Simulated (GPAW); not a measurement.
# The (100) face of bcc K (6-atom slab): surface electronic structure, part 3 of 3

Wanted: the bands by layer, the work function or ionisation potential, and valence spectra of the (100) face of bcc K (6-atom slab).

GPAW 26.7.0; DFT, PBEsol, PAW datasets of GPAW, plane waves, scalar-relativistic.

So far, work function, upper face (eV): step 3 (relaxation) 2.24.

### 4. Bands by layer (continued)

States with weight above 0.08 nearest the zero at M of the zone, within the window kept, -2.1 to 3.2 eV (levels that the program groups as degenerate share a row):

```
E (eV)  weight, total  weight, top  weight, middle
  0.55           2.00         0.10            0.54
  0.74           2.00         0.10            0.59
  0.92           2.00         0.31            0.12
  0.95           2.00         0.30            0.05
  1.31           2.00         0.44            0.50
  1.40           2.00         0.62            0.34
  1.81           2.00         0.45            0.11
  2.33           2.00         0.54            0.37
  2.66           2.00         0.77            0.04
  2.76           2.00         0.72            0.04
```

States with weight above 0.08 nearest the zero at Γ of the zone, within the window kept, -2.1 to 3.2 eV (levels that the program groups as degenerate share a row):

```
E (eV)  weight, total  weight, top  weight, middle
 -2.10           1.00         0.06            0.28
 -1.73           1.00         0.19            0.02
 -1.16           1.00         0.27            0.23
 -0.44           1.00         0.27            0.06
  0.28           1.00         0.23            0.14
  0.99           1.00         0.20            0.14
  1.52           1.00         0.25            0.04
  1.73           1.00         0.06            0.27
  1.89           1.00         0.26            0.10
  2.02           1.00         0.19            0.02
```

States with weight above 0.08 nearest the zero at X of the zone, within the window kept, -2.1 to 3.2 eV (levels that the program groups as degenerate share a row):

```
E (eV)  weight, total  weight, top  weight, middle
 -0.62           2.00         0.12            0.56
 -0.29           2.00         0.36            0.04
  0.20           2.00         0.50            0.46
  0.87           2.00         0.55            0.12
  1.48           2.00         0.49            0.29
  2.10           2.00         0.48            0.21
  2.64           2.00         0.53            0.18
  3.11           2.00         0.42            0.23
```

The largest force component on a free atom is 0.014 eV/Å, so the atoms are at rest for these settings too.

### 5. Other settings

This step: DFT, PBEsol, PAW datasets of GPAW, plane waves, scalar-relativistic; changed: PW cutoff = 300 (GPAW 26.7.0).

Other settings are tried.

run.py

```python
import json
import numpy as np
from ase import Atoms
from ase.parallel import paropen
from gpaw import GPAW, PW, FermiDirac, Mixer, MixerDif, setup_paths

setup_paths.insert(0, '.')
atoms = Atoms(['K', 'K', 'K', 'K', 'K', 'K'],
              cell=[[5.225, 0.0, 0.0], [0.0, 5.225, 0.0], [0.0, 0.0, 26.0625]],
              scaled_positions=[[1.0, 1.0, 0.7506], [0.5, 0.5, 0.65036], [1.0, 1.0, 0.55012], [0.5, 0.5, 0.44988], [1.0, 1.0, 0.34964], [0.5, 0.5, 0.2494]],
              pbc=(True, True, True))
params = dict(mode=PW(300),
              xc='PBEsol',
              kpts={'size': (8, 8, 1), 'gamma': True},
              occupations=FermiDirac(0.05),
              nbands=-23,
              maxiter=200,
              txt='gs.txt',
              mixer=Mixer(0.05, 8, 80))
atoms.calc = calc = GPAW(**params)
atoms.get_potential_energy()
ef = calc.get_fermi_level()
nk, ns = len(calc.get_ibz_k_points()), calc.get_number_of_spins()
out = dict(free=atoms.get_potential_energy(force_consistent=True), ef=ef, nel=calc.get_number_of_electrons(), cell=atoms.cell[:], frac=atoms.get_scaled_positions(wrap=False),
           eig=[[calc.get_eigenvalues(k, s) for k in range(nk)] for s in range(ns)], forces=atoms.get_forces(apply_constraint=False))
out['v'] = calc.get_electrostatic_potential().mean(axis=(0, 1))
dos = calc.dos(shift_fermi_level=False)
e = ef + np.arange(-30, 12, 0.05)
out['e'], out['dos'] = e - ef, dos.raw_dos(e, width=0.15)
with paropen('out.json', 'w') as f:
    json.dump(out, f, default=lambda a: a.tolist())
```

The run is started by

```sh
$ gpaw-setup -f PBEsol K > setup.log
$ OMP_NUM_THREADS=1 mpirun -n 4 gpaw python run.py > run.log
```

The log of the run:

```text
__  _  _
 | _ |_)|_||  |
 |__||  | ||/\| - 26.7.0

units:  Angstrom and eV
cores:  4
OpenMP: True

Versions:

Paths:

Git-hashes:

OMP_NUM_THREADS: 1

Environment variables:
  GPAW_CPUPY:          False
  GPAW_DEBUG:          False
  GPAW_MPI_BACKEND:    cgpaw
  GPAW_MPI_OPTIONS:    None
  GPAW_NO_C_EXTENSION: False
  GPAW_NO_GPU_MPI:     False
  GPAW_TRACE:          False
  GPAW_USE_GPUS:       False

Input parameters:
  mode=PW(ecut=300.0),
  kpts=MonkhorstPack(size=(8, 8, 1), gamma=True),
  maxiter=200,
  mixer=Pulay(name='pulay', nmaxold=8, beta=0.05, weight=80, sigma=0.015, g_ss=None),
  nbands=-23,
  occupations=Occupations(name='fermi-dirac', width=0.05, fixmagmom=False),
  xc=XC(name='PBEsol')

Diagonalizing LCAO Hamiltonian
Converting LCAO to pw mode
    .------------.
   /|            |
  / |            |
 *  |            |
 |  |            |
 |  |            |
 |  |            |
 |  |            |
 |  |            |
 |  |            |
 |  |            |
 K  |            |
 |  |            |
 |  |    K       |
 |  |            |
 |  |            |
 |  |            |
 K  |            |
 |  |            |
 |  |    K       |
 |  |            |
 |  |            |
 |  |            |
 |  |            |
 K  |            |
 |  |            |
 |  |    K       |
 |  |            |
 |  |            |
 |  |            |
 |  |            |
 |  |            |
 |  .------------.
 | /            /
 |/            /
 *------------*

Atoms  # Å, Bohr magnetons
|   | symbol |        x |        y |         z |    initial magnetic moments |
|---|--------|----------|----------|-----------|-----------------------------|
| 0 |      K | 5.225000 | 5.225000 | 19.562513 | ( 0.0000,  0.0000,  0.0000) |
| 1 |      K | 2.612500 | 2.612500 | 16.950008 | ( 0.0000,  0.0000,  0.0000) |
| 2 |      K | 5.225000 | 5.225000 | 14.337503 | ( 0.0000,  0.0000,  0.0000) |
| 3 |      K | 2.612500 | 2.612500 | 11.724998 | ( 0.0000,  0.0000,  0.0000) |
| 4 |      K | 5.225000 | 5.225000 |  9.112493 | ( 0.0000,  0.0000,  0.0000) |
| 5 |      K | 2.612500 | 2.612500 |  6.499988 | ( 0.0000,  0.0000,  0.0000) |

Unit cell  # Å
| periodic |        x |        y |         z |   lengths |    angles |
|----------|----------|----------|-----------|-----------|-----------|
|      yes | 5.225000 | 0.000000 |  0.000000 |  5.225000 | 90.000000 |
|      yes | 0.000000 | 5.225000 |  0.000000 |  5.225000 | 90.000000 |
|      yes | 0.000000 | 0.000000 | 26.062500 | 26.062500 | 90.000000 |

Number of symmetries: 8
Symmetry operations  # r_c * U_cc + t_c -> r_c
|   | kind |            matrix            |
|---|------|------------------------------|
| 0 |  E   |  1, 0, 0,  0, 1, 0,  0, 0, 1 |
| 1 |  σ   |  1, 0, 0,  0,-1, 0,  0, 0, 1 |
| 2 |  σ   |  0, 1, 0,  1, 0, 0,  0, 0, 1 |
| 3 |  C4  |  0, 1, 0, -1, 0, 0,  0, 0, 1 |
| 4 |  C4  |  0,-1, 0,  1, 0, 0,  0, 0, 1 |
| 5 |  σ   |  0,-1, 0, -1, 0, 0,  0, 0, 1 |
| 6 |  σ   | -1, 0, 0,  0, 1, 0,  0, 0, 1 |
| 7 |  C2  | -1, 0, 0,  0,-1, 0,  0, 0, 1 |

BZ-sampling:
  Number of BZ points: 64
  Number of IBZ points: 15

  Monkhorst-Pack size: [8, 8, 1]
  Monkhorst-Pack shift: [0.0625, 0.0625, 0.0]

K-points  # in reciprocal-cell coordinates
|     |                                coordinates |     weight |
|-----|--------------------------------------------|------------|
|   0 | (  0.00000000,   0.00000000,   0.00000000) | 0.01562500 |
|   1 | (  0.12500000,   0.00000000,   0.00000000) | 0.06250000 |
|   2 | (  0.12500000,   0.12500000,   0.00000000) | 0.06250000 |
|   3 | (  0.25000000,   0.00000000,   0.00000000) | 0.06250000 |
|   4 | (  0.25000000,   0.12500000,   0.00000000) | 0.12500000 |
|   5 | (  0.25000000,   0.25000000,   0.00000000) | 0.06250000 |
|   6 | (  0.37500000,   0.00000000,   0.00000000) | 0.06250000 |
|   7 | (  0.37500000,   0.12500000,   0.00000000) | 0.12500000 |
|   8 | (  0.37500000,   0.25000000,   0.00000000) | 0.12500000 |
|   9 | (  0.37500000,   0.37500000,   0.00000000) | 0.06250000 |
| ... |                                            |            |
|  14 | (  0.50000000,   0.50000000,   0.00000000) | 0.01562500 |

Plane wave coefficients: 8497
Cutoff: 300.0 eV

Spin-components: 1 (collinear spins)
Bands:           50
Projectors:      30
Spin-degeneracy: 2
Datatype:        complex128

  Storage: CPU
  Wave functions: 101_964_000 bytes (25_491_000 per core)
  Projectors: 40_785_600 bytes (10_196_400 per core)

Parallelization:
  kpt:    4
  domain: 1
  band:   1

Density:
  Valence electrons: 54.0
  Components: 1
  Grid points: [ 21  21 105]
  Charge: 0.0  # |e|

Potential:
  Grid points: [ 21  21 105]

species:
  K:
    name:    Potassium
    Z:       19.0
    valence: 9
    core:    10
    charge:  0.0  # [|e|]
    compensation charges:
      type: gauss
      rc: 0.35  # [Å]
      lmax: 2
    cutoffs:
      filter: 1.91  # [Å]
      core: 1.27  # [Å]
    projectors
    | kind |    occ | energy [eV] | rcut [Å] |
    |------|--------|-------------|----------|
    |   3s |  2.000 |     -35.262 |    1.122 |
    |   4s |  1.000 |      -2.301 |    1.122 |
    |   3p |  6.000 |     -18.797 |    1.106 |
    |    p |        |       8.414 |    1.106 |
    |    d |        |       0.000 |    0.937 |

    Using partial waves for K as LCAO basis

Reference energy: -98162.553353  # eV

eigensolver:
  PPCG
  Converge bands: occupied
  niter=2

density mixing:
  Pulay-Mixer
  Linear mixing parameters: 0.05
  Old densities: 8
  Fourier metric: weight=80, sigma=0.015

occupation numbers:
  Fermi-Dirac:
    width: 0.0500  # eV

poisson solver:
  ecut: 2400.0  # eV

xc functional:
  name: PBEsol with 2 nearest neighbor stencil

Initialization done in: 1.181 s

convergence criteria:
- Maximum [total energy] change in last 3 cyles: 0.0005 eV / valence electron
- Maximum integral of absolute [dens]ity change: 0.0001 electrons / valence electron
- Maximum integral of absolute [eigenst]ate change: 4e-08 eV^2 / valence electron
maximum number of iterations: 200

SCF iterations
|iter     |     time |      energy | eigst |  dens |
|---------|----------|-------------|-------|-------|
|iter:   1|       0s |   -6.745498 | +0.17 |       |
|iter:   2|       3s |   -6.916744 | -1.61 | -1.24 |
|iter:   3|       6s |   -5.773372 | -1.23 | -1.27 |
|iter:   4|       9s |   -5.752081 | -2.90 | -1.60 |
|iter:   5|      13s |   -5.714874 | -3.04 | -1.66 |
|iter:   6|      16s |   -5.710370 | -4.41 | -1.70 |
|iter:   7|      19s |   -5.712094c| -3.45 | -1.71 |
|iter:   8|      22s |   -5.710111c| -3.87 | -2.03 |
|iter:   9|      25s |   -5.708834c| -3.91 | -2.33 |
|iter:  10|      28s |   -5.708816c| -5.24 | -2.96 |
|iter:  11|      31s |   -5.708818c| -6.45 | -3.10 |
|iter:  12|      34s |   -5.708946c| -5.23 | -3.10 |
|iter:  13|      37s |   -5.708965c| -6.30 | -3.46 |
|iter:  14|      40s |   -5.708948c| -7.10 | -3.61 |
|iter:  15|      43s |   -5.708975c| -6.68 | -3.73 |
|iter:  16|      45s |   -5.708975c| -7.49c| -4.47c|

Converged in 16 steps
SCF loop duration: 47.214 s (2.951 s/step)
Energy contributions relative to reference atoms: (reference = -98162.553353)

Energy contributions:
  Kinetic:         -13.302390
  Coulomb:          15.520973
  Zero:             -1.743297
  External:          0.000000
  Xc:               -6.164548
  Entropy:          -0.039428
  Spinorbit:         0.000000
  ----------------------------
  Free energy:      -5.728689
  Extrapolated:     -5.708975

dipole moment: (57.123381, 57.123381, 0.000006)  # |e|*Ang

Fermi level: -0.194
Eigenvalues  # (at kpt = [0.000, 0.000, 0.000])
| band index |      eig [eV] | occ [0-2] |
|------------|---------------|-----------|
|          0 |       -32.554 |     2.000 |
|        ... |               |           |
|         20 |       -15.720 |     2.000 |
|         21 |       -15.720 |     2.000 |
|         22 |       -15.718 |     2.000 |
|         23 |       -15.718 |     2.000 |
|         24 |        -2.297 |     2.000 |
|         25 |        -1.925 |     2.000 |
|         26 |        -1.353 |     2.000 |
|         27 |        -0.635 |     2.000 |
|         28 |         0.086 |     0.007 |
|         29 |         0.798 |     0.000 |
|         30 |         1.326 |     0.000 |
|         31 |         1.536 |     0.000 |
|         32 |         1.690 |     0.000 |
|         33 |         1.829 |     0.000 |
|         34 |         2.306 |     0.000 |
|         35 |         2.511 |     0.000 |
|        ... |               |           |
|         49 |         4.114 |     0.000 |

No gap
No difference between direct/indirect transitions

Forces  # eV/Ang
|       x |       y |        z |
|---------|---------|----------|
| 0.00000 | 0.00000 |  0.01564 |  # K    0
| 0.00000 | 0.00000 | -0.01055 |  # K    1
| 0.00000 | 0.00000 |  0.00622 |  # K    2
| 0.00000 | 0.00000 | -0.00778 |  # K    3
| 0.00000 | 0.00000 |  0.01281 |  # K    4
| 0.00000 | 0.00000 | -0.01604 |  # K    5

Force computation time: 0.335  # s
```

It took 51 s on 4 MPI ranks of Arm Neoverse V1, shared host.

The run finished with changed settings (PW cutoff = 300); it serves as a test.

The two runs compared:

```
         quantity  this run  sound run  difference
 free energy (eV)   -5.7287    -7.2594        1.53
Fermi energy (eV)  -0.19391   -0.19638     0.00246
```

One result that differs is the free energy, -5.73 eV against -7.26 eV.

### 6. What came out

```json
{
  "work function": "2.27 eV",
  "states held at the top": "2.66 eV at M (38 % on each face); 2.76 eV at M (36 % on each face)"
}
```

**Reading.** The Fermi level of the (100) face of bcc K (6-atom slab) lies 2.27 eV below the vacuum. 2 levels of weight over 0.3 between −3.0 and 3.0 eV at the labelled points keep to the outer layers (over 36 % in the top region, under 6 % in the middle), as surface states do (in so thin a slab a quantum-well level with a node in the middle can look the same); of these the nearest to the zero is at 2.66 eV (M), an empty state that only inverse or two-photon photoemission would see. Small or evenly spaced maxima in the DOS and spectra can be ripples of the k-mesh or the slab's few quantum-well levels. The slab's own atoms span 13.1 Å, so bulk bands appear as a few quantum-well levels, and states of the two faces can mix.

[Logs are printed without paths, hosts, clocks, repeated set-up lines and the standing remarks that a program may print on its own settings, such as how far it seeks lower states.]

[Hosts, paths, dates, database ids (printed as entryN), source tags and the programs' standing remarks are cut or masked in the printed files.]

[Maps of the electrostatic potential energy from the unnamed code leave out the sawtooth potential of an applied field or a dipole correction, so their vacuum need not be flat; work functions include it.]
